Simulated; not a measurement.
## Angle-resolved view of monolayer FeSi2Se4

Wanted: the bands by layer, the work function or ionisation potential, and valence spectra of monolayer FeSi2Se4.

Program: an electronic-structure code. Level of theory: DFT, PBE, plane-wave PAW, default files, scalar-relativistic, in the first sound run; inputs show where later runs differ. Results are calculated unless marked as measured.

### Step 1. Starting point

The structure is triclinic, space group P-1 (No. 2). The conventional cell has a = 3.605 Å, b = 6.513 Å, c = 8.127 Å, α = 68.74°, β = 77.66°, γ = 89.94°. Nearest to Se lie 1 Si at 2.26 Å and 2 Fe at 2.60 Å. Nearest to Se lie 2 Si at 2.35 to 2.36 Å and 1 Fe at 2.90 Å. Nearest to Fe lie 6 Se at 2.60 to 2.90 Å. Si has 3 Se at 2.26 to 2.36 Å and 1 Si at 2.29 Å nearest. Farther neighbours and most contacts between anions are not listed.

### Step 2. The crystal that the slab is cut from

The crystal itself, as given and without relaxation, is the reference for what the surface changes.

Contents of input.yaml:

```yaml
crystal:
  lattice:
    - [3.6047694431, 0.0, 0.0]
    - [0.007115915, 6.5134065113, 0.0]
    - [1.7364340422, 2.9451384541, 7.3724996877]
  atoms:
    - { symbol: Se, position: [0.391662, 0.036839, 0.22336] }
    - { symbol: Se, position: [0.872507, 0.550173, 0.265087] }
    - { symbol: Se, position: [0.608338, 0.963161, 0.77664] }
    - { symbol: Se, position: [0.127493, 0.449827, 0.734913] }
    - { symbol: Fe, position: [0.0, 0.0, 0.0], spin: 3.0 }
    - { symbol: Si, position: [0.423912, 0.405531, 0.153936] }
    - { symbol: Si, position: [0.576088, 0.594469, 0.846064] }
magnetization:
  spin_polarized: true
kpoints:
  mp_grid: { grid: [6, 4, 4] }
scf:
  occupations: { method: fermi_dirac, width: 0.05 }
  n_extra_bands: 4
hamiltonian:
  xc: pbe
  pseudopotentials: { kind: paw }
output:
  forces: true
  stress: true
```

The run is started by

```sh
> dft run input.yaml --threads 8 --pin off --max-ram 20480MiB --backend cpu --events-out ev --progress --plain --runs-dir out
```

Numbers of over 12 decimals in the logs are rounded to 6 here.

The program printed:

```text
Warning: the band count 48 (scf.n_extra_bands) hosts the net moment |M| = 3.0000 μB (N_el = 88) but caps the reachable moment at 2·n_bands − N_el = 8.0000 μB, below the 55 bands that the automatic rule leaves for it — a moment growing past the seed, or the majority channel's smearing tail, pins there with fewer empty majority states than that count leaves; raise or omit scf.n_extra_bands unless the cap is intended
scf.n_extra_bands = 4 over 44 filled bands (N_el = 88.0): the run solves 48 bands
Engine: dft, aarch64-unknown-linux-gnu
Pseudopotentials: kind: paw
Pseudopotential: Se, paw, valence charge 16, recommended cutoff 420 eV (normal), Se.paw
Pseudopotential: Fe, paw, valence charge 16, recommended cutoff 420 eV (normal), Fe.paw
Pseudopotential: Si, paw, valence charge 4, recommended cutoff 420 eV (normal), Si.paw
Functional definition: PBE
  parameter kappa = 0.804
  parameter beta = 0.066725
  exchange = pbe_x(kappa = kappa, mu = beta*pi^2/3)
  correlation = pbe_c(beta = beta)
Crystal: 7 atoms, lattice volume = 173.101 Å³
Basis set: ecut = 420 eV, 3353 PW (Γ), exchange–correlation on 50×90×120 points (8 copies of the dense FFT grid, shifted against one another)
Bands: 48, of which v1, the nominal top of the filled ones, is band 44 counted from 1 (43 counted from 0)
Symmetry: 2 space group operations
Space group: P-1 (ITA 2), of the structure as read, at distance tolerance 5.6e-5 Å
Magnetic group: BNS 2.4 (UNI 4), of the structure as read, at distance tolerance 5.6e-5 Å
k-points: 52 of 96
Non-local potential: Se, projectors of the file, l = 0: 2, l = 1: 2, l = 2: 3, l = 3: 1
Non-local potential: Fe, projectors of the file, l = 0: 3, l = 1: 2, l = 2: 3, l = 3: 1
Non-local potential: Si, projectors of the file, l = 0: 2, l = 1: 2, l = 2: 2
PAW form: soft (Blöchl's): semilocal exchange-correlation on the pseudo side does not see the compensation charge
PAW one-centre angular grid: Se, 590 points (default); XC on 64 Gauss nodes
PAW one-centre angular grid: Fe, 590 points (default); XC on 64 Gauss nodes
PAW one-centre angular grid: Si, 110 points (default); XC on 64 Gauss nodes
Initial density: superposition of atomic densities (chi_scale 0.1, normalization cell, long waves kept (reshape's long-wave potential 0.13 eV rms))
Starting moments: Σ|m| = 3 μB on 1 of 7 sites
Initial wavefunctions: pseudopotential atomic-orbital guess
Functional: x = pbe(κ = 0.804, μ = 0.219515), c = pbe(β = 0.066725)
SCF iter   1: F=—  HF=-27630.185551 eV  |F-HF|=—  |Δ(HF+E_count)|=         —  Δρ=4.24e-2 (↑4.24e-2 ↓3.40e-2)  dr2=1.51e1  dr2_m=1.07e-1  M=3.221 μB ∫|m|=3.235 μB  β_m=0.30  ethr=3.10e-3  ⟨swp⟩=5.8  Hψ=19517  notcnv=0
Mixer restart at iter 1: flushing history
preconditioner: auto → Kerker (q_TF=auto, 2.437 Å⁻¹)  [metal: Δε(μ)=0.004 eV  Ē_g=6.895 eV  σ=0.050 eV  W_gap=0.02  n_scr=42 (ndim 8)  ℏωp=17.8 eV  f_vac=0.107  D(μ)=9.83/eV (n_scr^D=90)]
spin=Collinear: Kerker preconditioning applied to the charge; magnetization (m = ρ↑ − ρ↓) channel mixes plain (no charge-response kernel on spin).
SCF iter   2: F=—  HF=-27630.830476 eV  |F-HF|=—  |Δ(HF+E_count)|=   6.45e-1  Δρ=2.19e-2 (↑2.19e-2 ↓1.68e-2)  dr2=4.23e0  dr2_m=2.18e-1  M=3.625 μB ∫|m|=3.648 μB  β_m=0.37  ethr=3.10e-3  ⟨swp⟩=2.7  Hψ=11583  notcnv=0
SCF iter   3: F=—  HF=-27630.609920 eV  |F-HF|=—  |Δ(HF+E_count)|=   2.21e-1  Δρ=1.20e-2 (↑1.20e-2 ↓1.12e-2)  dr2=2.20e0  dr2_m=5.34e-2  M=3.623 μB ∫|m|=3.659 μB  β_m=0.53  ethr=3.10e-3  ⟨swp⟩=1.9  Hψ=6694  notcnv=0
SCF iter   4: F=—  HF=-27630.143264 eV  |F-HF|=—  |Δ(HF+E_count)|=   4.67e-1  Δρ=5.66e-3 (↑4.89e-3 ↓5.66e-3)  dr2=2.90e-1  dr2_m=4.14e-3  M=3.647 μB ∫|m|=3.732 μB  β_m=0.76  ethr=2.50e-3  ⟨swp⟩=3.0  Hψ=7294  notcnv=0
SCF iter   5: F=—  HF=-27630.231462 eV  |F-HF|=—  |Δ(HF+E_count)|=   8.82e-2  Δρ=4.48e-3 (↑1.82e-3 ↓4.48e-3)  dr2=5.69e-2  dr2_m=1.12e-2  M=3.699 μB ∫|m|=3.782 μB  β_m=0.88  ethr=3.29e-4  ⟨swp⟩=2.3  Hψ=7853  notcnv=0
SCF iter   6: F=—  HF=-27630.238655 eV  |F-HF|=—  |Δ(HF+E_count)|=   7.19e-3  Δρ=2.29e-3 (↑9.21e-4 ↓2.29e-3)  dr2=1.53e-2  dr2_m=1.82e-3  M=3.696 μB ∫|m|=3.772 μB  β_m=0.90  ethr=6.46e-5  ⟨swp⟩=2.0  Hψ=9259  notcnv=0
SCF iter   7: F=—  HF=-27630.241990 eV  |F-HF|=—  |Δ(HF+E_count)|=   3.34e-3  Δρ=2.31e-3 (↑4.92e-4 ↓2.31e-3)  dr2=1.08e-2  dr2_m=2.06e-3  M=3.685 μB ∫|m|=3.759 μB  β_m=0.95  ethr=1.74e-5  ⟨swp⟩=2.0  Hψ=10276  notcnv=0
SCF iter   8: F=—  HF=-27630.243811 eV  |F-HF|=—  |Δ(HF+E_count)|=   1.82e-3  Δρ=1.14e-3 (↑2.34e-4 ↓1.14e-3)  dr2=2.45e-3  dr2_m=6.11e-4  M=3.692 μB ∫|m|=3.763 μB  β_m=0.98  ethr=1.23e-5  ⟨swp⟩=2.0  Hψ=9999  notcnv=0
SCF iter   9: F=—  HF=-27630.244257 eV  |F-HF|=—  |Δ(HF+E_count)|=   4.46e-4  Δρ=3.33e-4 (↑1.43e-4 ↓3.33e-4)  dr2=1.73e-4  dr2_m=7.05e-5  M=3.693 μB ∫|m|=3.765 μB  β_m=0.99  ethr=2.78e-6  ⟨swp⟩=2.4  Hψ=10052  notcnv=0
SCF iter  10: F=—  HF=-27630.244383 eV  |F-HF|=—  |Δ(HF+E_count)|=   1.26e-4  Δρ=2.48e-4 (↑1.60e-4 ↓2.48e-4)  dr2=2.70e-4  dr2_m=4.76e-6  M=3.693 μB ∫|m|=3.764 μB  β_m=0.99  ethr=1.96e-7  ⟨swp⟩=2.0  Hψ=10066  notcnv=0
SCF iter  11: F=—  HF=-27630.244357 eV  |F-HF|=—  |Δ(HF+E_count)|=   2.64e-5  Δρ=6.44e-5 (↑2.73e-5 ↓6.44e-5)  dr2=4.17e-6  dr2_m=2.51e-6  M=3.694 μB ∫|m|=3.765 μB  β_m=0.99  ethr=1.96e-7  ⟨swp⟩=2.0  Hψ=9642  notcnv=0
SCF iter  12: F=—  HF=-27630.244358 eV  |F-HF|=—  |Δ(HF+E_count)|=   1.40e-6  Δρ=2.40e-5 (↑1.22e-5 ↓2.40e-5)  dr2=3.01e-6  dr2_m=8.78e-8  M=3.694 μB ∫|m|=3.765 μB  β_m=1.00  ethr=4.73e-9  ⟨swp⟩=2.0  Hψ=9650  notcnv=0
SCF iter  13: F=—  HF=-27630.244359 eV  |F-HF|=—  |Δ(HF+E_count)|=   4.78e-7  Δρ=1.15e-5 (↑7.70e-6 ↓1.15e-5)  dr2=3.50e-7  dr2_m=6.63e-8  M=3.694 μB ∫|m|=3.765 μB  β_m=0.89  ethr=3.42e-9  ⟨swp⟩=2.0  Hψ=9583  notcnv=0
SCF iter  14: F=—  HF=-27630.244359 eV  |F-HF|=—  |Δ(HF+E_count)|=   5.92e-8  Δρ=6.79e-6 (↑4.83e-6 ↓6.79e-6)  dr2=1.54e-7  dr2_m=1.47e-8  M=3.694 μB ∫|m|=3.765 μB  β_m=0.80  ethr=3.98e-10  ⟨swp⟩=2.0  Hψ=9637  notcnv=0
SCF iter  15: F=-27630.244359 eV  HF=-27630.244359 eV  |F-HF|=2.68e-8  |Δ(HF+E_count)|=   1.10e-8  Δρ=5.93e-6 (↑1.30e-6 ↓5.93e-6)  dr2=5.85e-8  dr2_m=1.51e-8  M=3.694 μB ∫|m|=3.765 μB  ethr=1.14e-10  ⟨swp⟩=2.0  Hψ=19239  notcnv=0
SCF 1 converged in 15 iterations: F = -27630.244359 eV  dr2 = 5.85e-8
  greatest PAW one-centre occupation: 1.004 electrons in one spin orbital (limit 2), on the Fe atom at site 4 (counted from 0), in its partial waves of l = 1
SCF converged after 15 iterations
Magnetization: 3.6942 μB (45.8471 up, 42.1529 down)
Absolute magnetization: 3.7538 μB (∫|ρ↑−ρ↓|, with the PAW one-centre terms)
Spin contamination: 0.0596 ħ² per cell (⟨S²⟩ above its minimum at these occupations)
Per-site moments (μB) at R_I (Å): [(0.046075, 0.930522), (0.034500, 0.967420), (0.046075, 0.930522), (0.034500, 0.967420), (3.227781, 1.072306), (0.00324742, 0.930522), (0.00324742, 0.930522)]
Free energy (F): -27630.244359 eV
Harris-Foulkes:  -27630.244359 eV  (|F-HF|=2.68e-8)
Internal energy: -27630.227027 eV  (E = F + TS)
E sigma→0 (E₀):  -27630.235693 eV
Entropy (-TS):   -0.017331 eV (-2.476 meV/atom)
Fermi energy:    7.183042 eV
--- Per-component energies (eV) ---
  E_band       = -2016.241243
  E_kinetic    = 896.853473
  E_local      = -15072.140176  (includes V_loc(G=0)·N_el)
  E_nonlocal   = -2101.937969
  E_hartree    = 7165.112809
  E_xc         = -641.466270
  E_vxc        = -632.961200  (∫ρ·V_xc dr)
  E_paw        = -10042.274286  (= ΣΔE_a)
  E_vpaw       = 563.736402  (= ΣTr[D̂ρ^β])
  E_aug_tail   = -0.001511  (compensation charges beyond the density's cutoff)
  E_ewald      = -7834.373097
  E_smearing   = -0.017331  (= −TS)
  E_closure    = -0.000000  (closes the sum)
  Σ components = -27630.244359   (vs F -27630.244359, Δ=0.00e0)
--- Forces (eV/Å), atoms counted from 1 ---
  atom   1  Se     0.00440633    -0.07074620    -0.11874622
  atom   2  Se    -0.06304474    -0.01637745    -0.02018856
  atom   3  Se    -0.00440633     0.07074620     0.11874622
  atom   4  Se     0.06304474     0.01637745     0.02018856
  atom   5  Fe     0.00000000     0.00000000     0.00000000
  atom   6  Si     0.06606514    -0.03074486     0.15536919
  atom   7  Si    -0.06606514     0.03074486    -0.15536919
  max |Σ_I F_I| component: 2.78e-17 eV/Å
--- Stress (GPa, compression-positive) ---
       -0.364823      -0.124285      -0.037001
       -0.124233       0.175376      -0.254241
       -0.036976      -0.254224       0.477588
  P = ⅓ Tr σ = 0.0960 GPa (0.960 kbar)
```

Wall time 13 s (8 threads of Arm Neoverse V2, shared host); peak memory 1.1 GiB; 89 s of CPU time.

Numbers from this step:

* free energy: -27630.2444 eV
* energy at zero smearing: -27630.2357 eV
* smearing term TS: 0.01733 eV
* Fermi energy: 7.183 eV
* magnetization: 3.694 μB
* absolute magnetization: 3.754 μB
* site moments: 0.04607, 0.03450, 0.04607, 0.03450, 3.228, 0.003247, 0.003247 μB
* symmetry operations: 2
* pressure: 0.09605 GPa

This run is spin-polarised, with a net moment of 3.69 μB a cell.

### Step 3. Relaxing the atoms

System of this step: FeSi2Se4. The cell holds 7 atoms: 4 Se, 2 Si and 1 Fe. Its edges and angles: a = 3.605 Å, b = 6.513 Å, c = 18.909 Å, α = 90.0°, β = 90.0°, γ = 89.9°. It derives from FeSi2Se4. How the cell was made: sheets cut from a layered crystal; 1 sheet. Regions: L1, 2 atoms (2 Se); L2, 1 atom (1 Si); L3, 1 atom (1 Fe); in, 1 atom (1 Si); rest, 2 atoms (2 Se). Vacuum lies along c.

The cut or typed positions aren't at rest, and spectra shift with geometry, so the relaxation comes first. A dispersion term is on.

Contents of input.yaml:

```yaml
crystal:
  lattice:
    - [3.604769443, 0.0, 0.0]
    - [0.007115915, 6.513406511, 0.0]
    - [0.0, 0.0, 18.9087076494]
  atoms:
    - { symbol: Se, position: [0.480776033, 0.12220184, 0.603357345] }
    - { symbol: Se, position: [0.97986819, 0.590000326, 0.587088] }
    - { symbol: Si, position: [0.978738297, 0.92730118, 0.560019602] }
    - { symbol: Fe, position: [0.480812018, 0.452165614, 0.5], spin: 3.0 }
    - { symbol: Si, position: [0.982885739, 0.977030048, 0.439980398] }
    - { symbol: Se, position: [0.981755846, 0.314330902, 0.412912] }
    - { symbol: Se, position: [0.480848003, 0.782129388, 0.396642655] }
magnetization:
  spin_polarized: true
kpoints:
  mp_grid: { grid: [8, 6, 1] }
scf:
  occupations: { method: fermi_dirac, width: 0.05 }
  n_extra_bands: 8
hamiltonian:
  xc: pbe
  pseudopotentials: { kind: paw }
  dispersion: d3bj
output:
  forces: true
  write_potential: true
  volumetric_format: []
relax:
  f_tol: 0.03
  max_steps: 45
```

The program printed:

```text
[...]
Crystal: 7 atoms, lattice volume = 443.964 Å³
Basis set: ecut = 420 eV, 8623 PW (Γ), exchange–correlation on 50×90×256 points (8 copies of the dense FFT grid, shifted against one another)
Bands: 52, of which v1, the nominal top of the filled ones, is band 44 counted from 1 (43 counted from 0)
Symmetry: 2 space group operations
[...]
k-points: 26 of 48
[...]
Starting moments: Σ|m| = 3 μB on 1 of 7 sites
[...]
iter 1 solved again at ethr=2.27e-3 eV; its pass at ethr=3.10e-3 eV (dr2=2.00e0 eV) is discarded
SCF iter   1: F=—  HF=-27631.657399 eV  |F-HF|=—  |Δ(HF+E_count)|=         —  Δρ=1.73e-2 (↑1.73e-2 ↓1.37e-2)  dr2=2.01e0  dr2_m=5.60e-1  M=3.720 μB ∫|m|=3.747 μB  β_m=0.30  ethr=2.27e-3  ⟨swp⟩=1.0  Hψ=15290  notcnv=0
[...]
spin=Collinear: LDOS preconditioning applied to the charge; magnetization (m = ρ↑ − ρ↓) channel mixes plain (no charge-response kernel on spin).
SCF iter   2: F=—  HF=-27631.784758 eV  |F-HF|=—  |Δ(HF+E_count)|=   1.27e-1  Δρ=1.15e-2 (↑1.06e-2 ↓1.15e-2)  dr2=7.30e-1  dr2_m=3.10e-1  M=3.754 μB ∫|m|=3.792 μB  β_m=0.54  ethr=2.27e-3  ⟨swp⟩=2.8  Hψ=3440  notcnv=0
[...]
SCF iter  15: F=-27632.054676 eV  HF=-27632.054692 eV  |F-HF|=1.52e-5  |Δ(HF+E_count)|=   2.35e-5  Δρ=4.42e-5 (↑2.58e-5 ↓4.42e-5)  dr2=1.74e-5  dr2_m=9.13e-7  M=3.764 μB ∫|m|=3.836 μB  ethr=2.56e-8  ⟨swp⟩=10.0  Hψ=24164  notcnv=0
at 3 of the mixer's solves, the last at iteration 10, it left a direction of its history that read negative out of its fit and stepped the other way along it
SCF 1 converged in 15 iterations: F = -27632.054676 eV  dr2 = 1.74e-5
[...]
relax step   1: F+E_penalty+E_count = -27632.05467630 eV  Δ(F+E_penalty+E_count) = +0.000e0 eV  max|allowed force component| = 1.729e-1 eV/Å  Δτ_max = 0.0000 Å  (15 SCF iters, dr2 threshold 2.25e-5 eV, accepted)
[...]
Starting moments: Σ|m| = 3 μB on 1 of 7 sites; this step starts from the density that it was given
[...]
SCF iter   7: F=-27632.061748 eV  HF=-27632.061748 eV  |F-HF|=1.33e-7  |Δ(HF+E_count)|=   1.09e-6  Δρ=1.43e-5 (↑3.15e-6 ↓1.43e-5)  dr2=2.26e-7  dr2_m=2.66e-7  M=3.748 μB ∫|m|=3.820 μB  ethr=3.43e-10  ⟨swp⟩=7.8  Hψ=19237  notcnv=0
SCF 2 converged in 7 iterations: F = -27632.061748 eV  dr2 = 2.26e-7
relax step   2: F+E_penalty+E_count = -27632.06174838 eV  Δ(F+E_penalty+E_count) = -7.072e-3 eV  max|allowed force component| = 3.426e-2 eV/Å  Δτ_max = 0.0337 Å  (7 SCF iters, dr2 threshold 1.87e-6 eV, accepted)
SCF iter   1: F=—  HF=-27632.062523 eV  |F-HF|=—  |Δ(HF+E_count)|=         —  Δρ=9.86e-5 (↑9.55e-5 ↓9.86e-5)  dr2=1.56e-4  dr2_m=2.27e-6  M=3.748 μB ∫|m|=3.819 μB  β_m=0.65  ethr=2.15e-6  ⟨swp⟩=2.1  Hψ=5021  notcnv=0  defer=78
[...]
SCF iter   6: F=-27632.062306 eV  HF=-27632.062306 eV  |F-HF|=9.38e-9  |Δ(HF+E_count)|=   1.13e-7  Δρ=3.08e-6 (↑9.83e-7 ↓3.08e-6)  dr2=1.23e-8  dr2_m=1.28e-8  M=3.748 μB ∫|m|=3.819 μB  ethr=1.14e-10  ⟨swp⟩=7.0  Hψ=18421  notcnv=0
SCF 3 converged in 6 iterations: F = -27632.062306 eV  dr2 = 1.23e-8
relax step   3: F+E_penalty+E_count = -27632.06230598 eV  Δ(F+E_penalty+E_count) = -5.576e-4 eV  max|allowed force component| = 1.886e-2 eV/Å  Δτ_max = 0.0087 Å  (6 SCF iters, accepted)
NSCF: frozen V_eff on 26 k-points
the band table was solved once a step of the walk had ended and its energy, with any forces and stress, was formed, with the checks that follow a solve (13470 applications of the Hamiltonian). They found nothing against the state; the energy, forces and stress were not computed again (output.eigenvalues in the input reference)
WARN: The output density's exchange-correlation potential varies sharply where the density is thin. Do not read a vacuum level from v_tot or v_xc, or from such a field of the output density. On a cell that repeats whose density bears no net charge and no dipole along the vacuum's axis use v_es (v_loc + v_h of the components); under efield.dipole_correction with no amplitude use v_es + v_field, which holds any externa [...]
SCF converged after 6 iterations
Magnetization: 3.7477 μB (45.8738 up, 42.1262 down)
Absolute magnetization: 3.8065 μB (∫|ρ↑−ρ↓|, with the PAW one-centre terms)
[...]
Per-site moments (μB) at R_I (Å): [(0.035908, 0.968473), (0.052539, 0.929941), (0.00369693, 0.929941), (3.231562, 1.062713), (0.00369693, 0.929941), (0.052539, 0.929941), (0.035908, 0.968473)]
Free energy (F): -27632.062306 eV
[...]
Internal energy: -27632.044171 eV  (E = F + TS)
E sigma→0 (E₀):  -27632.053239 eV
Entropy (-TS):   -0.018135 eV (-2.591 meV/atom)
Fermi energy:    -0.105908 eV
[...]
--- Forces (eV/Å), atoms counted from 1 ---
  atom   1  Se    -0.01359275    -0.01278092     0.00929984
  atom   2  Se     0.00032096    -0.00999446    -0.00220821
  atom   3  Si     0.01886123     0.01238100     0.00094478
  atom   4  Fe     0.00000000     0.00000000     0.00000000
  atom   5  Si    -0.01886123    -0.01238100    -0.00094478
  atom   6  Se    -0.00032096     0.00999446     0.00220821
  atom   7  Se     0.01359275     0.01278092    -0.00929984
  max |Σ_I F_I| component: 1.73e-18 eV/Å
--- Band table (eV; the first three rows and the last of 52) ---
  k-point 0 ↑: bands = [... 40 lower, -2.1238, -2.1176, -2.0167, -1.1291, -0.9143, 0.1780, 0.6429, 0.9642, ... 4 higher]
  k-point 1 ↑: bands = [... 40 lower, -2.5241, -2.1275, -1.8947, -1.2104, -1.1043, 0.1391, 0.8281, 1.0906, ... 4 higher]
  k-point 2 ↑: bands = [... 40 lower, -2.3757, -2.1258, -1.5784, -1.4805, -1.3807, 0.0736, 0.9391, 1.2264, ... 4 higher]
  k-point 25 ↓: bands = [... 40 lower, -2.3260, -0.6382, -0.1177, 0.6922, 0.7552, 1.3150, 1.3356, 1.7321, ... 4 higher]
--- Relaxed structure (3 steps of the walk, 3 accepted, 0 SCFs on fresh bases) ---
  F+E_penalty+E_count = -27632.06230598 eV   max|allowed force component| = 1.886e-2 eV/Å
  atoms:
    - { symbol: Se, position: [0.480290, 0.121570, 0.602780] }
    - { symbol: Se, position: [0.980585, 0.588032, 0.585374] }
    - { symbol: Si, position: [0.979967, 0.926228, 0.560012] }
    - { symbol: Fe, position: [0.480812, 0.452165614, 0.5] }
    - { symbol: Si, position: [0.981657, 0.978103, 0.439988] }
    - { symbol: Se, position: [0.981039, 0.316299, 0.414626] }
    - { symbol: Se, position: [0.481334, 0.782761, 0.397220] }
```

It took 38 s on 8 threads; peak memory 1.9 GiB; 4.7 min of CPU time.

Step by step:

| step | energy less that of the first step (eV) | largest force component (eV/Å) |
| --- | --- | --- |
| 1 | 0.0000 | 0.1729 |
| 2 | -0.0071 | 0.0343 |
| 3 | -0.0076 | 0.0189 |

The run keeps the 2 symmetry operations that it works with, so distortions that break them were not tested.

The atoms that moved most (Å):

| atom | dx | dy | dz | length |
| --- | --- | --- | --- | --- |
| Se6 | -0.003 | 0.013 | 0.032 | 0.035 |
| Se2 | 0.003 | -0.013 | -0.032 | 0.035 |
| Se7 | 0.002 | 0.004 | 0.011 | 0.012 |
| Se1 | -0.002 | -0.004 | -0.011 | 0.012 |
| Si5 | -0.004 | 0.007 | 0.000 | 0.008 |
| Si3 | 0.004 | -0.007 | 0.000 | 0.008 |

Final coordinates:

```cif
data_structure
_symmetry_space_group_name_H-M 'P 1'
_symmetry_Int_Tables_number 1
_cell_length_a 3.6048
_cell_length_b 6.5134
_cell_length_c 18.9087
_cell_angle_alpha 90.000
_cell_angle_beta 90.000
_cell_angle_gamma 89.937
_cell_volume 443.96
loop_
_atom_site_label
_atom_site_type_symbol
_atom_site_fract_x
_atom_site_fract_y
_atom_site_fract_z
_atom_site_occupancy
Se1 Se 0.48029 0.12157 0.60278 1
Se2 Se 0.98059 0.58803 0.58537 1
Si3 Si 0.97997 0.92623 0.56001 1
Fe4 Fe 0.48081 0.45217 0.50000 1
Si5 Si 0.98166 0.97810 0.43999 1
Se6 Se 0.98104 0.31630 0.41463 1
Se7 Se 0.48133 0.78276 0.39722 1
```

Numbers from this step:

| Item | Value |
| --- | --- |
| free energy | -27632.0623 eV |
| energy at zero smearing | -27632.0532 eV |
| smearing term TS | 0.01813 eV |
| Fermi energy | -0.1059 eV |
| magnetization | 3.748 μB |
| absolute magnetization | 3.807 μB |
| site moments | 0.03591, 0.05254, 0.003697, 3.232, 0.003697, 0.05254, 0.03591 μB |
| work function, upper face | 4.739 eV |
| work function, lower face | 4.739 eV |

The relaxation ends 1.1 meV an atom lower, with a largest force component of 0.019 eV/Å.

[end of part 1 of 4]

[Logs are printed without paths, hosts, clocks, repeated set-up lines and the standing remarks that a program may print on its own settings, such as how far it seeks lower states.]

[Hosts, paths, dates, database ids (printed as entryN), source tags and the programs' standing remarks are cut or masked in the printed files.]

[Maps of the electrostatic potential energy from the program leave out the sawtooth potential of an applied field or a dipole correction, so their vacuum need not be flat; work functions include it.]
